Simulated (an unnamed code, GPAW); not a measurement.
## ZnF2 (model structure): second-harmonic generation and kin

Wanted: χ(2) of ZnF2 (model structure) below and across the gap. The cell was made here by substitution or stacking, whether or not such a phase is known. The cell is first relaxed with the unnamed code.

Program: GPAW 26.7.0. Level of theory: DFT, RPBE, plane-wave PAW (GPAW data sets), scalar-relativistic, independent-particle second-harmonic generation. Results are calculated unless marked as measured.

### 1. Starting point

The cell holds 3 atoms: 1 Zn and 2 F. Its edges and angles: a = 2.781 Å, b = 2.781 Å, c = 27.809 Å, α = 90.0°, β = 90.0°, γ = 90.0°. All Cl replaced by F in a single layer of ZnCl2. Vacuum lies along c. The height across the vacuum is the one that the program set for its solve, not the one typed.

### 2. Relaxation

Spectra hang on bond lengths, so the cell is first brought to its minimum.

This step: DFT, RPBE, plane-wave PAW, default files, scalar-relativistic, relaxation (unnamed code).

File input.yaml:

```yaml
crystal:
  lattice:
    - [2.78067485, 0.0, 0.0]
    - [0.0, 2.78067485, 0.0]
    - [0.0, 0.0, 18.6675]
  atoms:
    - { symbol: Zn, position: [0.0, 0.0, 0.5] }
    - { symbol: F, position: [0.5, 0.0, 0.55369536] }
    - { symbol: F, position: [0.0, 0.5, 0.44630464] }
  periodic: [true, true, false]
kpoints:
  mp_grid: { grid: [8, 8, 1] }
scf:
  occupations: { method: fermi_dirac, width: 0.05 }
hamiltonian:
  xc: rpbe
output:
  forces: true
  stress: true
  write_density: true
  write_potential: true
  elf: true
  volumetric_format: npy
relax:
  f_tol: 0.02
  max_steps: 50
  cell: {}
```

The run is started by

```bash
dft run input.yaml --threads 1 --pin off --max-ram 4096MiB --backend cpu --events-out ev --progress --plain --runs-dir out
```

Numbers of over 12 decimals in the logs are rounded to 6 here.

The program printed:

```text
[...]
--- Relaxed structure (12 steps of the walk, 12 accepted, 4 SCFs on fresh bases) ---
  F+E_penalty+E_count = -4946.46252329 eV   max|allowed force component| = 6.221e-4 eV/Å   (the final SCF, on the basis selected at the relaxed cell)
  cell:  # Å, volume = 334.1795 Å³
    - [3.466521, 0, 0]
    - [0, 3.466521, 0.0]
    - [0, 0.0, 27.809433]
  atoms:
    - { symbol: Zn, position: [0, 0, 0.335633] }
    - { symbol: F, position: [0.500000, 0, 0.368498] }
    - { symbol: F, position: [0, 0.500000, 0.302767] }
[key lines of the parts left out:]
SCF converged after 8 iterations
Free energy (F): -4946.462523 eV
Fermi energy:    -6.325505 eV
P = ½ c Tr σ = 0.0123 N/m
```

The job ended after 1.8 min (1 thread of Arm Neoverse V1, shared host; peak memory 0.46 GiB).

With the open boundary the program solves in a cell lengthened to 27.8 Å along the normal; volumes below are of that cell.

The steps of the relaxation:

```csv
step,energy less that of the first step (eV),largest force component (eV/Å),volume (Å³)
1,0.0000,5.6670,215.03
2,-1.4344,2.7459,237.01
3,-2.0482,0.8965,259.53
4,-2.1331,0.2161,272.00
5,-2.1370,0.0762,272.28
6,-2.1386,0.0014,271.04
7*,-2.3380,0.0374,271.04
8,-2.4463,0.0107,292.19
9,-2.4647,0.0626,317.13
10,-2.4688,0.0148,314.71
11*,-2.5411,0.0027,314.71
12,-2.5492,0.0012,325.20
13,-2.5466,0.0021,332.36
14*,-2.5598,0.0008,332.36
15,-2.5590,0.0009,334.18
16*,-2.5601,0.0006,334.18
```

Relaxation steps marked * repeat the geometry before them on a plane-wave basis chosen anew for their cell, so energy and pressure can jump there.

The run keeps the 8 symmetry operations that it works with, so distortions that break them were not tested.

```csv
cell as run,before,after,change
a (Å),2.781,3.467,+24.7 %
b (Å),2.781,3.467,+24.7 %
```

The atoms that moved most (Å, along periodic axes as changes of fractional coordinates times the final cell, across vacuum about the mean position):

```csv
atom,dx,dy,dz,length
F3,0.000,0.000,0.088,0.088
F2,0.000,0.000,-0.088,0.088
```

The relaxed structure:

```xyz
3
Lattice="3.4665 0.0000 0.0000 0.0000 3.4665 0.0000 0.0000 0.0000 27.8094" Properties=species:S:1:pos:R:3
Zn    0.0000    0.0000    9.3337
F     1.7333    0.0000   10.2477
F     0.0000    1.7333    8.4198
```

The relaxation ends with a largest force component of 6.2e-4 eV/Å.

### 3. Ground state

First the ground state: is it a metal or has it a gap?

This step: DFT, RPBE, plane-wave PAW (GPAW data sets), scalar-relativistic, ground state (GPAW 26.7.0).

The cell differs from the one that the last finished run ended in (c 27.809 → 18.668 Å).

File gs.py:

```python
from ase import Atoms
from ase.dft.bandgap import bandgap
from gpaw import GPAW, PW, FermiDirac

atoms = Atoms(['Zn', 'F', 'F'],
              cell=[[3.466521108600, 0.000000000000, 0.000000000000],
                    [0.000000000000, 3.466521108600, 0.000000000000],
                    [0.000000000000, 0.000000000000, 18.667500000000]],
              scaled_positions=[[1.000000000000, 1.000000000000, 0.500000000000],
                                [0.500000000000, 0.000000000000, 0.548960222800],
                                [1.000000000000, 0.500000000000, 0.451039777200]],
              pbc=[True, True, False])
atoms.calc = GPAW(mode=PW(500), xc='RPBE', kpts={'size': (7, 7, 1), 'gamma': True},
                  occupations=FermiDirac(0.05), maxiter=150, txt='gs.txt')
print('energy (eV)', atoms.get_potential_energy())
print('Fermi level (eV)', atoms.calc.get_fermi_level())
print('valence electrons', atoms.calc.get_number_of_electrons())
print('gap (eV)', bandgap(atoms.calc, output=None)[0])
print('direct gap (eV)', bandgap(atoms.calc, direct=True, output=None)[0])
atoms.calc.write('gs.gpw')
```

The run is started by

```bash
OMP_NUM_THREADS=1 python gs.py
```

The program printed:

```text
__  _  _
 | _ |_)|_||  |
 |__||  | ||/\| - 26.7.0

Versions:
  Python: 3.12.14
  ASE:    3.29.0
  Numpy:  2.5.5
  Scipy:  1.18.1
  Libxc:  7.0.0

Input parameters:
  mode=PW(ecut=500.0),
  kpts=MonkhorstPack(size=(7, 7, 1), gamma=True),
  maxiter=150,
  occupations=Occupations(name='fermi-dirac', width=0.05, fixmagmom=False),
  xc=XC(name='RPBE')

Diagonalizing LCAO Hamiltonian
Converting LCAO to pw mode
   .--------.
[...]
|         15 |         1.247 |     0.000 |
|         16 |         1.956 |     0.000 |

Gap: 4.460 eV
Transition (v -> c):
  (s=0, k=2, n=12, [0.14, 0.14, 0.00]) -> (s=0, k=0, n=13, [0.00, 0.00, 0.00])
Direct/indirect transitions are different
Direct gap: 4.575 eV
Transition at: (s=0, k=0, n=12, [0.00, 0.00, 0.00])
vacuum-level: 1.466  # V

--- standard output ---
energy (eV) -10.344824
Fermi level (eV) -5.048497
valence electrons 26.0
gap (eV) 4.459904
direct gap (eV) 4.574571
[key lines of the parts left out:]
Converged in 11 steps
Free energy:     -10.344824
dipole moment: (-16.679630, -16.679630, 0.000003)  # |e|*Ang
```

This step gave:

- energy: -10.34 eV
- Fermi energy: -5.048 eV
- gap on the k-mesh: 4.460 eV
- direct gap on the mesh: 4.575 eV
- electrons: 26

There is a gap, 4.46 eV on this mesh (points off the mesh can give less).

### 4. Momentum matrix elements

Second-order sums need momentum matrix elements between all pairs of bands on a mesh that isn't folded by the point group.

This step: DFT, RPBE, plane-wave PAW (GPAW data sets), scalar-relativistic, bands at fixed density, momentum matrix elements (GPAW 26.7.0).

File nlo.py:

```python
from ase.dft.bandgap import bandgap
from gpaw import GPAW, FermiDirac
from gpaw.nlopt.matrixel import make_nlodata

calc = GPAW('gs.gpw').fixed_density(kpts={'size': (16, 16, 1), 'gamma': True}, nbands=32, convergence={'bands': 26},
                                    occupations=FermiDirac(0.001), symmetry={'point_group': False, 'time_reversal': True}, txt='nlo.txt')
print('gap (eV)', bandgap(calc, output=None)[0])
print('direct gap (eV)', bandgap(calc, direct=True, output=None)[0])
print('top band over the Fermi level (eV)', min(calc.get_eigenvalues(kpt=k)[25] for k in range(len(calc.get_ibz_k_points()))) - calc.get_fermi_level())
calc.write('nlo.gpw', mode='all')
make_nlodata('nlo.gpw', ni=0, nf=26).write('mml.npz')
```

The run is started by

```bash
OMP_NUM_THREADS=1 python nlo.py
```

The program printed:

```text
Diagonalizing LCAO Hamiltonian
Converting LCAO to pw mode
convergence criteria:
- Maximum integral of absolute [eigenst]ate change: 4e-08 eV^2 / valence electron
maximum number of iterations: 150

SCF iterations
|iter     |      energy | eigst |  dens |
|iter:   1||             | +2.81 |       |
|iter:   2||             | +1.88 |       |
|iter:   3||             | +1.41 |       |
[...]
|iter:   8||             | -4.99 |       |
|iter:   9||             | -6.14 |       |
|iter:  10||             | -7.76c|       |
SCF steps: 10
  __  _  _
 | _ |_)|_||  |
[...]
Versions:
  Python: 3.12.14
  ASE:    3.29.0
  Numpy:  2.5.5
  Scipy:  1.18.1
  Libxc:  7.0.0

Input parameters:
  mode=PW(ecut=500.0),
  convergence={'bands': 26},
  gpts=array([18, 18, 98]),
  kpts=MonkhorstPack(size=(16, 16, 1), gamma=True),
  maxiter=150,
  nbands=32,
  occupations=Occupations(name='fermi-dirac', width=0.001, fixmagmom=False),
  parallel={},
  symmetry=Symmetry(point_group=False),
  xc=XC(name='RPBE')

--- standard output ---
gap (eV) 4.462084
direct gap (eV) 4.574571
top band over the Fermi level (eV) 12.060302
Calculating momentum matrix elements for spin channel 0.
```

### 5. Second-harmonic generation

χ(2) couples two photons to one and vanishes in a crystal with a centre of inversion.

This step: DFT, RPBE, plane-wave PAW (GPAW data sets), scalar-relativistic, independent-particle second-harmonic generation (GPAW 26.7.0).

File shg.py:

```python
import numpy as np
from gpaw.mpi import world
from gpaw.nlopt.basic import NLOData
from gpaw.nlopt.shg import get_shg

nlodata = NLOData.load('mml.npz', comm=world)
w = np.linspace(0.05, 6, 121)
for pol in ['xxz', 'zxx']:
    x = get_shg(nlodata, freqs=w, eta=0.05, pol=pol, eshift=0.5, gauge='lg', out_name=f'shg_{pol}.npy')
    np.savetxt(f'shg_{pol}.txt', np.c_[w, x[1].real * 1e12, x[1].imag * 1e12], fmt='%.5g', header='eV, Re and Im chi(2) in pm/V')
```

The run is started by

```bash
OMP_NUM_THREADS=1 python shg.py
```

The program printed:

```text

--- standard output ---
Calculating SHG spectrum (in 1 cores).
Calculation in the lg gauge for element xxz.

Calculating SHG spectrum (in 1 cores).
Calculation in the lg gauge for element zxx.
```

Numbers from this step:

| Quantity | Value |
| --- | --- |
| largest chi(2) component at low energy | 0.5693 nm pm/V |
| largest chi(2) at a resonance | 10.27 nm pm/V |

Table of |χ(2)(−2ω;ω,ω)| by pump photon energy; values in nm pm/V:

```csv
pump photon energy (eV),xxz,zxx
0.2,0.571,0.0912
0.4,0.578,0.0949
0.6,0.589,0.101
0.8,0.605,0.111
1.0,0.627,0.124
1.2,0.657,0.142
1.4,0.696,0.166
1.6,0.748,0.199
1.8,0.819,0.244
2.0,0.920,0.308
2.2,1.08,0.405
2.4,1.38,0.546
2.6,2.27,2.06
2.8,1.26,1.68
3.0,1.25,1.05
3.2,3.01,1.26
3.4,2.79,0.615
3.6,2.97,0.949
3.8,2.60,2.48
4.0,5.00,2.83
4.2,3.18,3.68
4.4,5.14,4.64
4.6,10.2,4.71
4.8,7.03,3.63
5.0,6.76,5.03
5.2,4.07,4.91
5.4,2.21,4.50
5.6,2.79,4.61
5.8,2.72,3.69
6.0,4.05,5.90
```

### 6. Shift current

Without inversion, absorption moves charge within the cell, which gives a direct current under uniform light.

This step: DFT, RPBE, plane-wave PAW (GPAW data sets), scalar-relativistic, independent-particle shift current (GPAW 26.7.0).

File shift.py:

```python
import numpy as np
from ase.units import Ha
from gpaw.mpi import world
from gpaw.nlopt.basic import NLOData
from gpaw.nlopt.shift import get_shift

nlodata = NLOData.load('mml.npz', comm=world)
w = np.linspace(0.0, 8, 121)
for pol in ['xxz', 'zxx']:
    x = get_shift(nlodata, freqs=w, eta=0.1, pol=pol, eshift=0.5 / Ha, Etol=0.01, out_name=f'shift_{pol}.npy')
    np.savetxt(f'shift_{pol}.txt', np.c_[w, x[1].real * 1e6], fmt='%.5g', header='eV, sigma in uA/V^2')
```

The run is started by

```bash
OMP_NUM_THREADS=1 python shift.py
```

The program printed:

```text

--- standard output ---
Calculating shift current (in 1 cores).
Calculation for element xxz.

Calculating shift current (in 1 cores).
Calculation for element zxx.
```

Read-outs, printed or worked out from the files:

| Property | Result |
| --- | --- |
| largest shift conductivity in size | 1.204 nm uA/V² |

Table of shift-current conductivity by photon energy; values in nm uA/V²:

```csv
photon energy (eV),xxz,zxx
0.0,0,0
0.5,-2.9e-4,5.1e-5
1.0,-5.7e-4,1.0e-4
1.5,-8.3e-4,1.4e-4
2.0,-0.00104,1.7e-4
2.5,-0.00113,1.8e-4
3.0,-9.4e-4,1.1e-4
3.5,7.0e-5,-1.5e-4
4.0,0.00393,-9.7e-4
4.5,0.0248,-0.00433
5.0,0.573,-0.0437
5.5,-0.0855,-0.157
6.0,-0.144,-0.0434
6.5,0.0581,0.0260
7.0,0.0706,0.0851
7.5,0.0557,0.136
8.0,-0.0933,0.0297
```

### 7. Scissors in SHG of 1.5 eV

The gap is opened by hand; the transitions move up and the static response falls.

This step: DFT, RPBE, plane-wave PAW (GPAW data sets), scalar-relativistic, independent-particle second-harmonic generation (GPAW 26.7.0).

File shg.py:

```python
import numpy as np
from gpaw.mpi import world
from gpaw.nlopt.basic import NLOData
from gpaw.nlopt.shg import get_shg

nlodata = NLOData.load('mml.npz', comm=world)
w = np.linspace(0.05, 6, 121)
for pol in ['xxz', 'zxx']:
    x = get_shg(nlodata, freqs=w, eta=0.05, pol=pol, eshift=1.5, gauge='lg', out_name=f'shg_{pol}.npy')
    np.savetxt(f'shg_{pol}.txt', np.c_[w, x[1].real * 1e12, x[1].imag * 1e12], fmt='%.5g', header='eV, Re and Im chi(2) in pm/V')
```

The run is started by

```bash
OMP_NUM_THREADS=1 python shg.py
```

The program printed:

```text

--- standard output ---
Calculating SHG spectrum (in 1 cores).
Calculation in the lg gauge for element xxz.

Calculating SHG spectrum (in 1 cores).
Calculation in the lg gauge for element zxx.
```

This step gave:

* largest chi(2) component at low energy: 0.4337 nm pm/V
* largest chi(2) at a resonance: 6.520 nm pm/V

|χ(2)(−2ω;ω,ω)| against pump photon energy; values in nm pm/V:

```csv
pump photon energy (eV),xxz,zxx
0.2,0.435,0.0630
0.4,0.439,0.0650
0.6,0.445,0.0686
0.8,0.454,0.0739
1.0,0.466,0.0810
1.2,0.482,0.0904
1.4,0.502,0.102
1.6,0.528,0.118
1.8,0.560,0.138
2.0,0.602,0.165
2.2,0.657,0.200
2.4,0.731,0.249
2.6,0.841,0.321
2.8,1.02,0.433
3.0,1.47,0.825
3.2,1.61,1.50
3.4,0.800,1.95
3.6,1.38,1.36
3.8,2.28,1.47
4.0,1.89,1.36
4.2,1.91,0.735
4.4,2.23,0.448
4.6,2.07,1.40
4.8,3.06,5.03
5.0,4.92,2.51
5.2,6.17,2.51
5.4,5.02,2.83
5.6,3.41,3.07
5.8,2.34,3.71
6.0,1.73,4.45
```

The low-energy χ(2) xxz goes from 0.569 to 0.434 nm pm/V.

### 8. What came out

```yaml
largest_chi_2_component_at_low_energy_second_harmonic_generation_xxz_scissors_0p5_ev: 0.569 nm pm/V
largest_shift_conductivity_in_size_shift_current_scissors_0p5_ev: 1.20 nm uA/V²
largest_chi_2_component_at_low_energy_scissors_in_shg_of_1p5_ev_xxz: 0.434 nm pm/V
```

**Reading.** χ(2) at low energy, read on the largest component that both runs hold, moves in “scissors in SHG of 1.5 eV” (-24 %). The largest component at low energy is 0.569 nm pm/V with a scissors shift of 0.5 eV; the highest resonance of the components run reaches 10 nm pm/V on the program's fine grid, a height that hangs on mesh and broadening. Heights and fine structure depend on the k-mesh and the broadening typed. These are independent-particle sums without local fields or excitons; the scissors shift is typed, and χ(2) falls as the gap grows. The scripts print values over the cell's volume; the tables give them times the cell height, 1.87 nm. Far below the gap xxz and zxx should agree (Kleinman symmetry); they don't here, so these values are doubtful.

[Machine, clock and banner lines and Python warnings are left out of the logs.]

[Logs are printed without paths, hosts, clocks, repeated set-up lines and the standing remarks that a program may print on its own settings, such as how far it seeks lower states.]

[Hosts, paths, dates, database ids (printed as entryN), source tags and the programs' standing remarks are cut or masked in the printed files.]
